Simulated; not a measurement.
## Charge state 0 of Sr_i (6-fold void) in SrAl2S4 (Cccm)

Wanted: the geometry of Sr_i (6-fold void) at charge 0 in SrAl2S4 (Cccm), and the states that it brings. We take a cell of 56 host atoms with 1 Sr put in.

Calculated with an electronic-structure code; plane-wave PAW DFT, PBEsol and LDA; relaxation and single points of a defect supercell.

## (1) Set-up

The cell holds 57 atoms: 9 Sr, 16 Al and 32 S. Its edges and angles: a = 14.695 Å, b = 11.978 Å, c = 11.937 Å, α = 75.8°, β = 52.2°, γ = 52.0°. It derives from SrAl2S4 (space group Cccm). Nearest the centre at fractional (0.111, 0.111, 0.889): Sr57 at 0.00 Å, S30 at 2.94 Å, S27 at 2.94 Å, Sr3 at 2.97 Å, Sr2 at 2.97 Å, S46 at 3.04 Å, S45 at 3.04 Å, S44 at 3.21 Å.

Known beforehand: the electronic dielectric constant, (5.15, 4.65, 4.64), and the static one, (9.32, 8.46, 7.92), from a response run on this crystal (DFPT, PBEsol) at that run's own cell.

The cell's shortest repeat is 11.8 Å.

## (2) Geometry, PBEsol

Each atom starts 0.05 Å or so off its site in a random direction: a symmetric start keeps its symmetry, and would miss off-centre moves and Jahn–Teller distortions. Forces are taken at one point at (¼, ¼, ¼).

Contents of q0.relax/input.yaml:

```yaml
crystal:
  lattice:
    - [0.0, 10.36681709, 10.41477452]
    - [5.91708563, 0.0, 10.41477452]
    - [5.91708563, 10.36681709, 0.0]
  atoms:
    - { symbol: Sr, position: [0.375, 0.875, 0.125] }
    - { symbol: Sr, position: [0.375, 0.875, 0.625] }
    - { symbol: Sr, position: [0.875, 0.375, 0.125] }
    - { symbol: Sr, position: [0.875, 0.375, 0.625] }
    - { symbol: Sr, position: [0.125, 0.625, 0.375] }
    - { symbol: Sr, position: [0.125, 0.625, 0.875] }
    - { symbol: Sr, position: [0.625, 0.125, 0.375] }
    - { symbol: Sr, position: [0.625, 0.125, 0.875] }
    - { symbol: Al, position: [0.11860939, 0.88139061, 0.11981368] }
    - { symbol: Al, position: [0.11860939, 0.88139061, 0.61981368] }
    - { symbol: Al, position: [0.61860939, 0.38139061, 0.11981368] }
    - { symbol: Al, position: [0.61860939, 0.38139061, 0.61981368] }
    - { symbol: Al, position: [0.38139061, 0.61860939, 0.38018632] }
    - { symbol: Al, position: [0.38139061, 0.61860939, 0.88018632] }
    - { symbol: Al, position: [0.88139061, 0.11860939, 0.38018632] }
    - { symbol: Al, position: [0.88139061, 0.11860939, 0.88018632] }
    - { symbol: Al, position: [0.36981368, 0.13018632, 0.36860939] }
    - { symbol: Al, position: [0.36981368, 0.13018632, 0.86860939] }
    - { symbol: Al, position: [0.86981368, 0.63018632, 0.36860939] }
    - { symbol: Al, position: [0.86981368, 0.63018632, 0.86860939] }
    - { symbol: Al, position: [0.13018632, 0.36981368, 0.13139061] }
    - { symbol: Al, position: [0.13018632, 0.36981368, 0.63139061] }
    - { symbol: Al, position: [0.63018632, 0.86981368, 0.13139061] }
    - { symbol: Al, position: [0.63018632, 0.86981368, 0.63139061] }
    - { symbol: S, position: [0.32363615, 0.67636385, 0.09106717] }
    - { symbol: S, position: [0.32363615, 0.67636385, 0.59106717] }
    - { symbol: S, position: [0.82363615, 0.17636385, 0.09106717] }
    - { symbol: S, position: [0.82363615, 0.17636385, 0.59106717] }
    - { symbol: S, position: [0.17636385, 0.82363615, 0.40893283] }
    - { symbol: S, position: [0.17636385, 0.82363615, 0.90893283] }
    - { symbol: S, position: [0.67636385, 0.32363615, 0.40893283] }
    - { symbol: S, position: [0.67636385, 0.32363615, 0.90893283] }
    - { symbol: S, position: [0.34106717, 0.15893283, 0.07363615] }
    - { symbol: S, position: [0.34106717, 0.15893283, 0.57363615] }
    - { symbol: S, position: [0.84106717, 0.65893283, 0.07363615] }
    - { symbol: S, position: [0.84106717, 0.65893283, 0.57363615] }
    - { symbol: S, position: [0.15893283, 0.34106717, 0.42636385] }
    - { symbol: S, position: [0.15893283, 0.34106717, 0.92636385] }
    - { symbol: S, position: [0.65893283, 0.84106717, 0.42636385] }
    - { symbol: S, position: [0.65893283, 0.84106717, 0.92636385] }
    - { symbol: S, position: [0.41743096, 0.91743096, 0.33256904] }
    - { symbol: S, position: [0.41743096, 0.91743096, 0.83256904] }
    - { symbol: S, position: [0.91743096, 0.41743096, 0.33256904] }
    - { symbol: S, position: [0.91743096, 0.41743096, 0.83256904] }
    - { symbol: S, position: [0.08256904, 0.08256904, 0.16743096] }
    - { symbol: S, position: [0.08256904, 0.08256904, 0.66743096] }
    - { symbol: S, position: [0.58256904, 0.58256904, 0.16743096] }
    - { symbol: S, position: [0.58256904, 0.58256904, 0.66743096] }
    - { symbol: S, position: [0.08256904, 0.58256904, 0.16743096] }
    - { symbol: S, position: [0.08256904, 0.58256904, 0.66743096] }
    - { symbol: S, position: [0.58256904, 0.08256904, 0.16743096] }
    - { symbol: S, position: [0.58256904, 0.08256904, 0.66743096] }
    - { symbol: S, position: [0.41743096, 0.41743096, 0.33256904] }
    - { symbol: S, position: [0.41743096, 0.41743096, 0.83256904] }
    - { symbol: S, position: [0.91743096, 0.91743096, 0.33256904] }
    - { symbol: S, position: [0.91743096, 0.91743096, 0.83256904] }
    - { symbol: Sr, position: [0.110877, 0.110877, 0.889123] }
  host:
    repeats: [1, 1, 1]
    atoms:
      - { symbol: Sr, position: [0.375, 0.875, 0.125] }
      - { symbol: Sr, position: [0.375, 0.875, 0.625] }
      # ... 54 more atoms of the perfect host
basis:
  ecutwfc: 420
  xc_grid: 2
hamiltonian:
  xc: pbesol
kpoints:
  mp_grid: { grid: [1, 1, 1], shift: [0.25, 0.25, 0.25] }
scf:
  occupations: { method: fixed }
  max_iter: 60
output:
  forces: true
  charged_corrections:
    epsilon: [5.15, 4.65, 4.64]
    static_epsilon: [9.32, 8.46, 7.92]
    defect_position: [0.110877, 0.110877, 0.889123]
relax:
  f_tol: 0.02
  max_steps: 80
  random_displacement: { amplitude: 0.05, seed: 4939 }
checkpoint:
  write: "../q0.relax.run"
  compress: false
  write_wavefunctions: true
  write_every: 100000
```

The run is started by

```bash
> dft run input.yaml --threads 4 --pin off --max-ram 7536MiB --backend cpu --events-out ev --progress --plain --runs-dir out
```

Numbers of over 12 decimals in the logs are rounded to 6 here.

Output:

```text
[... repeated set-up lines and file paths are left out, and long positions are rounded to six places ...]
Engine: dft, aarch64-unknown-linux-gnu
Pseudopotentials: kind: paw
Pseudopotential: Sr, paw, valence charge 10, recommended cutoff 420 eV (normal), Sr.paw
Pseudopotential: Al, paw, valence charge 3, recommended cutoff 420 eV (normal), Al.paw
Pseudopotential: S, paw, valence charge 6, recommended cutoff 420 eV (normal), S.paw
Functional definition: PBEsol
  exchange = pbesol_x
  correlation = pbesol_c
Crystal: 57 atoms, lattice volume = 1277.713 Å³
Basis set: ecut = 420 eV, 24919 PW (Γ), exchange–correlation on 200×162×160 points (8 copies of the dense FFT grid, shifted against one another)
Bands: 222, of which v1, the nominal top of the filled ones, is band 165 counted from 1 (164 counted from 0)
Symmetry: 1 space group operations
k-points: 1
Non-local potential: Sr, projectors of the file, l = 0: 3, l = 1: 2, l = 2: 2
Non-local potential: Al, projectors of the file, l = 0: 2, l = 1: 2, l = 2: 1
Non-local potential: S, projectors of the file, l = 0: 2, l = 1: 2, l = 2: 2
PAW form: soft (Blöchl's): semilocal exchange-correlation on the pseudo side does not see the compensation charge
PAW frozen core: Sr, regenerated for the run's functional, and the local potential with it (the file was generated under x = pbe(κ = 0.804, μ = 0.219515), c = pbe(β = 0.066725))
PAW frozen core: Al, regenerated for the run's functional, and the local potential with it (the file was generated under x = pbe(κ = 0.804, μ = 0.219515), c = pbe(β = 0.066725))
PAW frozen core: S, regenerated for the run's functional, and the local potential with it (the file was generated under x = pbe(κ = 0.804, μ = 0.219515), c = pbe(β = 0.066725))
PAW one-centre angular grid: Sr, 110 points (default); XC on 64 Gauss nodes
PAW one-centre angular grid: Al, 110 points (default); XC on 64 Gauss nodes
PAW one-centre angular grid: S, 110 points (default); XC on 64 Gauss nodes
Initial density: superposition of atomic densities (neutral atoms: chi_scale 0, normalization atom), corrected by the library's trained network
Initial wavefunctions: pseudopotential atomic-orbital guess
Functional: x = pbesol(κ = 0.804, μ = 0.123457), c = pbesol(β = 0.046)
SCF iter   1: F=—  HF=-68219.936498 eV  |F-HF|=—  |Δ(HF+E_count)|=         —  Δρ=1.01e-2  dr2=4.99e0  ethr=1.77e-3  ⟨swp⟩=8.0  Hψ=844  notcnv=0  defer=54
preconditioner: auto → Resta (q_TF=auto, 2.177 Å⁻¹)  ε∞=4.0  [insulator: Δε(μ)=0.748 eV  Ē_g=9.681 eV  n_scr=192 (ndim 8)  ℏωp=16.7 eV  f_vac=0.031  ε∞_Penn≈4.0]
SCF iter   2: F=—  HF=-68219.006865 eV  |F-HF|=—  |Δ(HF+E_count)|=   9.30e-1  Δρ=3.31e-3  dr2=2.75e-1  ethr=1.51e-3  ⟨swp⟩=5.0  Hψ=408  notcnv=0  defer=54
SCF iter   3: F=—  HF=-68218.956552 eV  |F-HF|=—  |Δ(HF+E_count)|=   5.03e-2  Δρ=1.39e-3  dr2=4.06e-2  ethr=8.32e-5  ⟨swp⟩=4.0  Hψ=394  notcnv=0  defer=55
SCF iter   4: F=—  HF=-68218.953601 eV  |F-HF|=—  |Δ(HF+E_count)|=   2.95e-3  Δρ=3.76e-4  dr2=4.01e-3  ethr=1.23e-5  ⟨swp⟩=4.0  Hψ=339  notcnv=0  defer=55
SCF iter   5: F=—  HF=-68218.955952 eV  |F-HF|=—  |Δ(HF+E_count)|=   2.35e-3  Δρ=1.13e-4  dr2=5.34e-4  ethr=1.21e-6  ⟨swp⟩=3.0  Hψ=381  notcnv=0  defer=55
SCF iter   6: F=—  HF=-68218.956303 eV  |F-HF|=—  |Δ(HF+E_count)|=   3.51e-4  Δρ=5.43e-5  dr2=1.20e-4  ethr=1.62e-7  ⟨swp⟩=4.0  Hψ=331  notcnv=0  defer=55
SCF iter   7: F=—  HF=-68218.956361 eV  |F-HF|=—  |Δ(HF+E_count)|=   5.85e-5  Δρ=1.63e-5  dr2=1.20e-5  ethr=3.63e-8  ⟨swp⟩=3.0  Hψ=330  notcnv=0  defer=55
SCF iter   8: F=-68218.956370 eV  HF=-68218.956370 eV  |F-HF|=2.50e-7  |Δ(HF+E_count)|=   8.97e-6  Δρ=6.39e-6  dr2=1.26e-6  ethr=3.03e-9  ⟨swp⟩=7.0  Hψ=712  notcnv=0
SCF 1 converged in 8 iterations: F = -68218.956370 eV  dr2 = 1.26e-6
  greatest PAW one-centre occupation: 0.986 electrons in one spin orbital (limit 2), on the Sr atom at site 56 (counted from 0), in its partial waves of l = 0
relax step   1: F+E_penalty+E_count = -68218.95637005 eV  Δ(F+E_penalty+E_count) = +0.000e0 eV  max|allowed force component| = 2.530e0 eV/Å  Δτ_max = 0.0000 Å  (8 SCF iters, dr2 threshold 1.00e-5 eV, accepted)
[... the SCF cycles and remarks between the steps are left out from here to the last step ...]
relax step   2: F+E_penalty+E_count = -68220.15925795 eV  Δ(F+E_penalty+E_count) = -1.203e0 eV  max|allowed force component| = 1.183e0 eV/Å  Δτ_max = 0.1979 Å  (5 SCF iters, dr2 threshold 1.00e-4 eV, accepted)
relax step   3: F+E_penalty+E_count = -68220.82534583 eV  Δ(F+E_penalty+E_count) = -6.661e-1 eV  max|allowed force component| = 4.376e-1 eV/Å  Δτ_max = 0.1967 Å  (6 SCF iters, dr2 threshold 8.75e-5 eV, accepted)
relax step   4: F+E_penalty+E_count = -68220.94619732 eV  Δ(F+E_penalty+E_count) = -1.209e-1 eV  max|allowed force component| = 2.427e-1 eV/Å  Δτ_max = 0.1633 Å  (6 SCF iters, dr2 threshold 2.62e-5 eV, accepted)
relax step   5: F+E_penalty+E_count = -68221.00159273 eV  Δ(F+E_penalty+E_count) = -5.540e-2 eV  max|allowed force component| = 6.131e-2 eV/Å  Δτ_max = 0.1120 Å  (6 SCF iters, dr2 threshold 8.05e-6 eV, accepted)
relax step   6: F+E_penalty+E_count = -68221.01014474 eV  Δ(F+E_penalty+E_count) = -8.552e-3 eV  max|allowed force component| = 2.174e-2 eV/Å  Δτ_max = 0.0287 Å  (7 SCF iters, accepted)
relax step   7: F+E_penalty+E_count = -68221.01014979 eV  Δ(F+E_penalty+E_count) = -5.053e-6 eV  max|allowed force component| = 2.314e-2 eV/Å  Δτ_max = 0.0238 Å  (7 SCF iters, accepted)
SCF iter   1: F=—  HF=-68221.010520 eV  |F-HF|=—  |Δ(HF+E_count)|=         —  Δρ=3.71e-4  dr2=1.57e-3  ethr=5.09e-6  ⟨swp⟩=6.0  Hψ=419  notcnv=0  defer=55
SCF iter   2: F=—  HF=-68221.010309 eV  |F-HF|=—  |Δ(HF+E_count)|=   2.10e-4  Δρ=2.05e-4  dr2=4.64e-4  ethr=4.75e-7  ⟨swp⟩=1.0  Hψ=230  notcnv=0  defer=55
SCF iter   3: F=—  HF=-68221.010239 eV  |F-HF|=—  |Δ(HF+E_count)|=   6.99e-5  Δρ=2.87e-5  dr2=1.46e-5  ethr=1.41e-7  ⟨swp⟩=2.0  Hψ=327  notcnv=0  defer=53
SCF iter   4: F=—  HF=-68221.011337 eV  |F-HF|=—  |Δ(HF+E_count)|=   1.10e-3  Δρ=8.16e-6  dr2=1.66e-6  ethr=4.42e-9  ⟨swp⟩=3.0  Hψ=329  notcnv=0  defer=50
SCF iter   5: F=—  HF=-68221.011337 eV  |F-HF|=—  |Δ(HF+E_count)|=   7.87e-8  Δρ=2.78e-6  dr2=2.97e-7  ethr=5.03e-10  ⟨swp⟩=2.0  Hψ=252  notcnv=0  defer=50
SCF iter   6: F=-68221.011337 eV  HF=-68221.011337 eV  |F-HF|=7.01e-9  |Δ(HF+E_count)|=   1.95e-8  Δρ=9.79e-7  dr2=3.61e-8  ethr=3.03e-11  ⟨swp⟩=6.0  Hψ=707  notcnv=0
SCF 8 converged in 6 iterations: F = -68221.011337 eV  dr2 = 3.61e-8
relax step   8: F+E_penalty+E_count = -68221.01133706 eV  Δ(F+E_penalty+E_count) = -1.187e-3 eV  max|allowed force component| = 4.380e-3 eV/Å  Δτ_max = 0.0142 Å  (6 SCF iters, accepted)
NSCF: frozen V_eff on 1 k-points
the band table was solved once a step of the walk had ended and its energy, with any forces and stress, was formed, with the checks that follow a solve (1215 applications of the Hamiltonian). They found nothing against the state; [...]
SCF converged after 6 iterations
Free energy (F): -68221.011337 eV
Harris-Foulkes:  -68221.011337 eV  (|F-HF|=7.01e-9)
Internal energy: -68221.011337 eV  (E = F + TS)
E sigma→0 (E₀):  -68221.011337 eV
Fermi energy:    8.354110 eV
--- Per-component energies (eV) ---
  E_band       = -990.410457
  E_kinetic    = 6036.393552
  E_local      = -10709.630899  (includes V_loc(G=0)·N_el)
  E_nonlocal   = 2905.641266
  E_hartree    = 3059.904052
  E_xc         = -5276.291006
  E_vxc        = -4748.987697  (∫ρ·V_xc dr)
  E_paw        = -49772.010468  (= ΣΔE_a)
  E_vpaw       = -593.632575  (= ΣTr[D̂ρ^β])
  E_aug_tail   = -0.000000  (compensation charges beyond the density's cutoff)
  E_ewald      = -14468.515561
  E_core_change = 3.497729  (= ΣΔE_core)
  E_smearing   = -0.000000  (= −TS)
  E_closure    = -0.000000  (closes the sum)
  Σ components = -68221.011337   (vs F -68221.011337, Δ=0.00e0)
--- Forces (eV/Å), atoms counted from 1 ---
  atom   1  Sr     0.00087706     0.00245575     0.00123619
  atom   2  Sr     0.00084324     0.00091513    -0.00151771
  atom   3  Sr    -0.00126665    -0.00125809     0.00006297
  [... 12 atoms left out ...]
  atom  16  Al    -0.00079647    -0.00072846     0.00166057
  [... 10 atoms left out ...]
  atom  27  S      0.00037975     0.00133184    -0.00043382
  [... 2 atoms left out ...]
  atom  30  S     -0.00102385    -0.00046677    -0.00093998
  [... 11 atoms left out ...]
  atom  42  S     -0.00290911     0.00026668     0.00324593
  [... 1 atom left out ...]
  atom  44  S      0.00154355    -0.00047030     0.00073303
  atom  45  S      0.00176802    -0.00145662    -0.00284030
  atom  46  S      0.00068422     0.00074271    -0.00179867
  [... 10 atoms left out ...]
  atom  57  Sr     0.00007694    -0.00056296    -0.00184301
  max |Σ_I F_I| component: 8.48e-6 eV/Å
--- Band table (eV) ---
  k-point 0: bands = ["-28.8143", "-28.7671", "-28.7216", "-28.7077", [... 214 left out ...] "10.9532", "11.0004", "11.0542", "11.0747"]
--- Relaxed structure (8 steps of the walk, 8 accepted, 0 SCFs on fresh bases) ---
  F+E_penalty+E_count = -68221.01133706 eV   max|allowed force component| = 4.380e-3 eV/Å
  atoms:
    - { symbol: Sr, position: [0.370233, 0.878468, 0.123166] }
    - { symbol: Sr, position: [0.426261, 0.824951, 0.574107] }
    - { symbol: Sr, position: [0.821532, 0.426639, 0.176185] }
    [... 12 atoms left out ...]
    - { symbol: Al, position: [0.874578, 0.119860, 0.882933] }
    [... 10 atoms left out ...]
    - { symbol: S, position: [0.821742, 0.186242, 0.088346] }
    [... 2 atoms left out ...]
    - { symbol: S, position: [0.183958, 0.824954, 0.905523] }
    [... 11 atoms left out ...]
    - { symbol: S, position: [0.417265, 0.922295, 0.825846] }
    [... 1 atom left out ...]
    - { symbol: S, position: [0.920119, 0.417293, 0.836072] }
    - { symbol: S, position: [0.075577, 0.083038, 0.167105] }
    - { symbol: S, position: [0.082767, 0.078069, 0.673344] }
    [... 10 atoms left out ...]
    - { symbol: Sr, position: [0.124217, 0.124122, 0.876868] }
```

Run time: 88 s. Hardware: 4 threads of Arm Neoverse V1, shared host; peak memory 1.9 GiB; 5.6 min of CPU time.

Step by step:

```
step  energy less that of the first step (eV)  largest force component (eV/Å)
   1                                   0.0000                          2.5298
   2                                  -1.2029                          1.1833
   3                                  -1.8690                          0.4376
   4                                  -1.9898                          0.2427
   5                                  -2.0452                          0.0613
   6                                  -2.0538                          0.0217
   7                                  -2.0538                          0.0231
   8                                  -2.0550                          0.0044
```

The atoms that moved most (Å, from the sites as typed, ahead of the random displacement, the mean shift of all atoms taken out):

```
atom      dx      dy      dz  length
 Sr3   0.605  -0.021  -0.017   0.606
 Sr2  -0.601   0.006   0.015   0.601
Sr57   0.002   0.014   0.279   0.279
 S31   0.073   0.003  -0.103   0.126
 S39  -0.065   0.010   0.101   0.120
 S47   0.054  -0.100  -0.006   0.114
 S34  -0.032  -0.027  -0.104   0.112
 S26  -0.061  -0.005  -0.091   0.110
```

The largest force component ends at 0.0044 eV/Å, within the tolerance of 0.02 eV/Å. The energy fell by 2.05 eV, counted from the randomly displaced start.

Neighbours of Sr57 at the end:

```
atom  distance (Å)
 S45         3.053
 S42         3.072
 S46         3.076
 S44         3.088
 S30         3.102
 S38         3.110
 S27         3.127
 S34         3.130
```

(Part 1 of 2 ends here.)

[Logs are printed without paths, hosts, clocks, repeated set-up lines and the standing remarks that a program may print on its own settings, such as how far it seeks lower states.]

[Hosts, paths, dates, database ids (printed as entryN), source tags and the programs' standing remarks are cut or masked in the printed files.]

[A defect's name tells the site on which it was built; relaxed atoms can leave that site.]

[For some hosts the program warned that the k-mesh of the response run may be too coarse for force constants and the static dielectric constant; such warnings are not shown here.]
